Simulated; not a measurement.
**The vacancy V_In in InP (F-43m) at charge +1**

One charge state (+1) of a vacancy in InP (F-43m), run in a cell of 54 host atoms with 1 In taken out.

Method: plane-wave PAW DFT, r2SCAN and HSE06; relaxation and single points of a defect supercell at fixed charge in a uniform background.

Most raw output is cut from this account.

In doubt: the hybrid run may have settled on a false gap or state (step 4), so the values of those runs are not to be relied on.

### 1. The structure

The cell holds 53 atoms: 26 In and 27 P. Its edges and angles: a = 12.532 Å, b = 12.532 Å, c = 12.532 Å, α = 60.0°, β = 60.0°, γ = 60.0°. It derives from InP (space group F-43m). Nearest the centre at fractional (0.333, 0.667, 0.667): P30 at 2.56 Å, P34 at 2.56 Å, P35 at 2.56 Å, P18 at 2.56 Å, In17 at 4.18 Å, In13 at 4.18 Å, In23 at 4.18 Å, In5 at 4.18 Å. The cell carries charge +1.

Coordinates:

```xyz
53
Lattice="0.0000 8.8613 8.8613 8.8613 0.0000 8.8613 8.8613 8.8613 0.0000" Properties=species:S:1:pos:R:3 pbc="T T T"
In    0.0000    0.0000    0.0000
P     1.4768    1.4768    1.4768
In    2.9537    2.9537    0.0000
P     4.4307    4.4307    1.4768
In    5.9076    5.9076    0.0000
P     7.3844    7.3844    1.4768
In    2.9537    0.0000    2.9537
P     4.4307    1.4768    4.4307
In    5.9075    2.9537    2.9537
P     7.3845    4.4307    4.4307
In    8.8613    5.9076    2.9537
P    10.3383    7.3844    4.4307
In    5.9076    0.0000    5.9076
P     7.3844    1.4768    7.3844
In    8.8613    2.9537    5.9076
P    10.3383    4.4307    7.3844
In   11.8152    5.9076    5.9076
P    13.2920    7.3844    7.3844
In    0.0000    2.9537    2.9537
P     1.4768    4.4307    4.4307
In    2.9537    5.9075    2.9537
P     4.4307    7.3845    4.4307
In    5.9076    8.8613    2.9537
P     7.3844   10.3383    4.4307
In    2.9537    2.9537    5.9075
P     4.4307    4.4307    7.3845
In    5.9075    5.9075    5.9075
P     7.3845    7.3845    7.3845
In    8.8613    8.8613    5.9075
P    10.3383   10.3383    7.3845
In    5.9076    2.9537    8.8613
P     7.3844    4.4307   10.3383
In    8.8613    5.9075    8.8613
P    10.3383    7.3845   10.3383
P    13.2920   10.3383   10.3383
In    0.0000    5.9076    5.9076
P     1.4768    7.3844    7.3844
In    2.9537    8.8613    5.9076
P     4.4307   10.3383    7.3844
In    5.9076   11.8152    5.9076
P     7.3844   13.2920    7.3844
In    2.9537    5.9076    8.8613
P     4.4307    7.3844   10.3383
In    5.9075    8.8613    8.8613
P     7.3845   10.3383   10.3383
In    8.8613   11.8152    8.8613
P    10.3383   13.2920   10.3383
In    5.9076    5.9076   11.8152
P     7.3844    7.3844   13.2920
In    8.8613    8.8613   11.8152
P    10.3383   10.3383   13.2920
In   11.8152   11.8152   11.8152
P    13.2920   13.2920   13.2920
```

Known beforehand: the electronic dielectric constant, 11.88, and the static one, 14.87, computed on the host (DFPT, PBEsol).

The cell's shortest repeat is 12.5 Å.

Spin is on, and the cell's moment is fixed at 2 μB.

### 2. Relaxation, r2SCAN

Random displacements of about 0.05 Å break the site symmetry at the start, so that the relaxation can reach a distorted minimum if there is one. Forces are taken on a 2×2×2 shifted mesh. The cell holds 1 electron fewer than the neutral one, with a uniform background that keeps it neutral on the whole. The moment is locked at 2 μB to get this spin state; other moments, where tried, are runs of their own.

Input file qp1_M2.relax/input.yaml:

```yaml
crystal:
  lattice:
    - [0.0, 2.95377733, 2.95377733]
    - [2.95377733, 0.0, 2.95377733]
    - [2.95377733, 2.95377733, 0.0]
  atoms:
    - { symbol: In, position: [0.0, 0.0, 0.0] }
    - { symbol: P, position: [0.25, 0.25, 0.25] }
  supercell: [3, 3, 3]
  defects: [{ vacancy: 34 }]
total_charge: 1
basis:
  ecutwfc: 500
  xc_grid: 2
hamiltonian:
  xc: r2scan
  pseudopotentials: { kind: paw, paw: { folder: soft_1 } }
kpoints:
  mp_grid: { grid: [2, 2, 2], shift: [0.5, 0.5, 0.5] }
magnetization:
  spin_polarized: true
  initial_magnetization: 2
  spin_locking: { lock_magnetization: hard }
scf:
  occupations: { method: fixed }
  max_iter: 100
output:
  forces: true
  charged_corrections:
    epsilon: 11.88
    static_epsilon: 14.87
    defect_position: [0.333333, 0.666667, 0.666667]
relax:
  f_tol: 0.02
  max_steps: 60
  random_displacement: { amplitude: 0.05, seed: 4810 }
checkpoint:
  write: "../qp1_M2.relax.run"
  compress: false
  write_wavefunctions: true
  write_every: 100000
```

Started as:

```sh
dft run input.yaml --threads 32 --pin off --max-ram 84787MiB --backend cuda --events-out ev --progress --plain --runs-dir out --max-vram 78GiB
```

Run time: 15 s. Hardware: 1 × NVIDIA GB200 with 32 threads of Arm Neoverse V2, shared host; peak memory 5.8 GiB.

Relaxation path:

```csv
step,energy less that of the first step (eV),largest force component (eV/Å)
1,0.0000,0.7381
2,-0.4236,0.3782
3,-0.5449,0.0456
4,-0.5471,0.0302
5,-0.5482,0.0076
```

The atoms that moved most (Å, from the sites as typed, ahead of the random displacement, the mean shift of all atoms taken out):

```csv
atom,dx,dy,dz,length
P35,-0.024,-0.025,-0.027,0.044
In23,-0.022,-0.001,-0.022,0.031
In52,-0.001,-0.021,-0.022,0.031
In31,-0.021,-0.020,0.001,0.029
In25,0.012,-0.011,0.018,0.025
In13,-0.009,0.013,0.019,0.024
In5,-0.011,0.018,0.011,0.024
In17,-0.011,0.014,0.015,0.023
```

The largest force component ends at 0.0076 eV/Å, within the tolerance of 0.02 eV/Å. The energy fell by 0.55 eV, counted from the randomly displaced start.

Neighbours of the ideal centre at the end:

```
atom  distance (Å)
 P35         2.510
 P34         2.574
 P18         2.579
 P30         2.579
In52         4.139
In23         4.142
In31         4.150
In50         4.153
In21         4.156
In46         4.158
In33         4.158
 In5         4.160
In25         4.163
In17         4.164
In29         4.164
In13         4.166
```

### 3. Single point on the relaxed structure

This run also reports how far each state near the gap is spread, and the spin density at the nuclei.

Input file qp1_M2.semi/input.yaml:

```yaml
crystal:
  checkpoint: "../qp1_M2.relax.run"
  host: checkpoint
total_charge: 1
basis:
  ecutwfc: 500
  xc_grid: 2
hamiltonian:
  xc: r2scan
  pseudopotentials: { kind: paw, paw: { folder: soft_1 } }
kpoints:
  mp_grid: { grid: [2, 2, 2], shift: [0.5, 0.5, 0.5] }
magnetization:
  spin_polarized: true
  initial_magnetization: 2
  spin_locking: { lock_magnetization: hard }
scf:
  occupations: { method: fixed }
  max_iter: 100
output:
  forces: true
  charged_corrections:
    epsilon: 11.88
    static_epsilon: 14.87
    defect_position: [0.333333, 0.666667, 0.666667]
  eigenvalues: true
  eigenstates: { localisation: true }
  efg: {}
checkpoint:
  read: "../qp1_M2.relax.run"
  write: "../qp1_M2.semi.run"
  compress: false
  write_wavefunctions: false
  write_every: 100000
```

Run time: 7.3 s. Hardware: 1 × NVIDIA GB200 with 32 threads; peak memory 3.6 GiB.

From eigenstates.tsv, first k-point; energies on the run's zero. The participation number counts the atoms that a state is spread over, of 53; bands count from 0.

```
spin  band  energy (eV)  occupation  participation  largest share on  share
down   229        5.459        1.00           35.2               P18   0.06
down   230        5.484        1.00           36.2               P18   0.04
down   231        5.647        1.00           34.8               P35   0.06
down   232        5.652        1.00           34.9               P35   0.06
down   233        6.030        1.00           33.4               P10   0.05
down   234        6.039        1.00           33.5               P10   0.05
down   235        6.460        0.00            4.1               P35   0.47
down   236        6.739        0.00            5.4               P18   0.33
down   237        6.776        0.00            5.1               P34   0.39
down   238        7.979        0.00           48.9               P39   0.03
down   239        8.204        0.00           50.3              In38   0.03
  up   231        5.560        1.00           11.8               P35   0.24
  up   232        5.566        1.00           26.3               P35   0.11
  up   233        5.575        1.00           26.6               P18   0.10
  up   234        5.759        1.00           25.9               P34   0.12
  up   235        5.776        1.00           24.8               P18   0.12
  up   236        6.180        1.00           37.1               P34   0.05
  up   237        6.195        0.00           36.6               P18   0.05
  up   238        7.930        0.00           50.3               P39   0.02
  up   239        8.165        0.00           50.7              In38   0.02
  up   240        8.424        0.00           43.2              In36   0.05
  up   241        8.623        0.00           46.9              In21   0.03
```

Under r2SCAN at the first k-point of a 2×2×2 shifted mesh, the highest filled state is spin up, spread over 37 of 53 atoms, and the lowest empty one, 0.01 eV above it, is spin up, spread over 37 of 53 atoms.

The largest moments in the atoms' spheres: P34 0.32, P35 0.31, P30 0.31, P18 0.30, P32 0.04, P24 0.04 μB.

Contact couplings A = (2/3) μ0 ge μB gN μN ρs / (2S h), for each element's most abundant magnetic isotope:

```csv
atom,isotope,distance from the centre (Å),contact spin density (e/Å³),A (MHz)
P35,31P,2.51,1.51,203.1
P34,31P,2.57,1.31,175.4
P30,31P,2.58,1.27,169.8
P18,31P,2.58,1.25,167.6
In33,115In,4.16,-0.485,-35.4
In29,115In,4.16,-0.462,-33.8
In52,115In,4.14,-0.459,-33.5
In23,115In,4.14,-0.458,-33.4
In31,115In,4.15,-0.455,-33.2
In17,115In,4.16,-0.453,-33.0
```

### 4. Single point, HSE06

Exact exchange opens the gap and lessens the self-interaction that spreads bound carriers; this run is a single point, since a relaxation would cost many times more. This run also reports how far each state near the gap is spread, and the spin density at the nuclei.

qp1_M2.hybm/input.yaml, as its differences from qp1_M2.semi/input.yaml of step 3:

```diff
@@ -5,6 +5,6 @@
 basis:
-  ecutwfc: 500
+  ecutwfc: 420
   xc_grid: 2
 hamiltonian:
-  xc: r2scan
+  xc: hse06
   pseudopotentials: { kind: paw, paw: { folder: soft_1 } }
@@ -29,4 +29,3 @@
 checkpoint:
-  read: "../qp1_M2.relax.run"
-  write: "../qp1_M2.semi.run"
+  write: "../qp1_M2.hybm.run"
   compress: false
```

Elapsed: 72 s, on 1 × NVIDIA GB200 with 32 threads; peak memory 5.9 GiB; 7.9 min of CPU time.

Under HSE06 at a 2×2×2 shifted mesh the largest force component on this structure is 0.04 eV/Å.

Under HSE06 at the first k-point of a 2×2×2 shifted mesh, the highest filled state is spin up, spread over 38 of 53 atoms, and the lowest empty one, 0.06 eV above it, is spin up, spread over 38 of 53 atoms.

The largest moments in the atoms' spheres: P34 0.34, P30 0.33, P18 0.33, P35 0.31, P32 0.03, P24 0.03 μB.

Contact couplings A = (2/3) μ0 ge μB gN μN ρs / (2S h), for each element's most abundant magnetic isotope:

| atom | isotope | distance from the centre (Å) | contact spin density (e/Å³) | A (MHz) |
| --- | --- | --- | --- | --- |
| P35 | 31P | 2.51 | 1.18 | 158.1 |
| P34 | 31P | 2.57 | 1.01 | 135.5 |
| P30 | 31P | 2.58 | 0.998 | 133.9 |
| P18 | 31P | 2.58 | 0.995 | 133.6 |
| In33 | 115In | 4.16 | -0.510 | -37.3 |

From the caveats of place-levels on the HSE06 run of this state at a 2×2×2 shifted mesh, each cut to its opening words:

- charge +1 (2 μB): how wide its charge is, is not read beside other atoms or cores, and a band state would take no correction
- charge +1 (2 μB): its alignment with the host at atomic sites is doubtful: the mean over the far sites moves by -0.0774 eV from their farther parts to their nearer, more than [...]
- charge +1 (2 μB): it set out from the moments of a save, which an earlier run chose
- charge +1 (2 μB): filled levels lie above empty ones at the fixed electron count
- charge +1 (2 μB): flagged: frontier gap under zero transfer term shift
- charge +1 (2 μB): flagged: stability check not made

### 5. Outcome

```json
{"charge": "+1", "total moment": "2.00 μB, locked in the input", "energy gained in the first finished relaxation of this state as set up": "0.55 eV, from the randomly displaced start", "largest displacement from the ideal sites (r2SCAN)": "0.04 Å", "atoms nearest to the centre (r2SCAN)": "P 2.51, P 2.57, P 2.58, P 2.58, In 4.14, In 4.14, In 4.15, In 4.15, In 4.16, In 4.16, In 4.16, In 4.16, In 4.16, In 4.16 Å", "highest filled state at the first k-point (r2SCAN, 2×2×2 shifted mesh)": "spin up, spread over 37 of 53 atoms", "lowest empty state at the first k-point (r2SCAN, 2×2×2 shifted mesh)": "0.01 eV above it, spin up, spread over 37 of 53 atoms", "largest moment in an atom's sphere (r2SCAN, 2×2×2 shifted mesh)": "0.32 μB on P34, 2.6 Å from the centre; 3 others come within a tenth of that", "highest filled state at the first k-point (HSE06, 2×2×2 shifted mesh)": "spin up, spread over 38 of 53 atoms", "lowest empty state at the first k-point (HSE06, 2×2×2 shifted mesh)": "0.06 eV above it, spin up, spread over 38 of 53 atoms", "largest moment in an atom's sphere (HSE06, 2×2×2 shifted mesh)": "0.34 μB on P34, 2.6 Å from the centre; 2 others come within a tenth of that"}
```

**Reading.** At charge +1 the cell relaxes by 0.55 eV from its start (a figure that depends in part on that start) in its first finished relaxation; after the last one (r2SCAN) atoms stand up to 0.04 Å from the ideal sites; at the first k-point (r2SCAN, 2×2×2 shifted mesh) the highest filled state is spread over 37 of 53 atoms and the lowest empty one lies 0.01 eV above it. place-levels (HSE06) holds charge +1 at 2 μB (lowest), 4 μB (0.06 eV over the lowest) and 0 μB (0.19 eV over the lowest), and puts (+1/0) at -0.25 eV above the valence top, with a gap of 1.34 eV. The energy fell by 0.548 eV from the randomly displaced start; against the sites as typed, P35 ends farthest off, by 0.04 Å, once the mean shift is taken out. Keep in mind (r2SCAN results): r2SCAN makes the gap too small and tends to spread out bound carriers; spin–orbit coupling, which can matter with heavy atoms, is left out.

[Logs are printed without paths, hosts, clocks, repeated set-up lines and the standing remarks that a program may print on its own settings, such as how far it seeks lower states.]

[Hosts, paths, dates, database ids (printed as entryN), source tags and the programs' standing remarks are cut or masked in the printed files.]

[A defect's name tells the site on which it was built; relaxed atoms can leave that site.]

[For some hosts the program warned that the k-mesh of the response run may be too coarse for force constants and the static dielectric constant; such warnings are not shown here.]
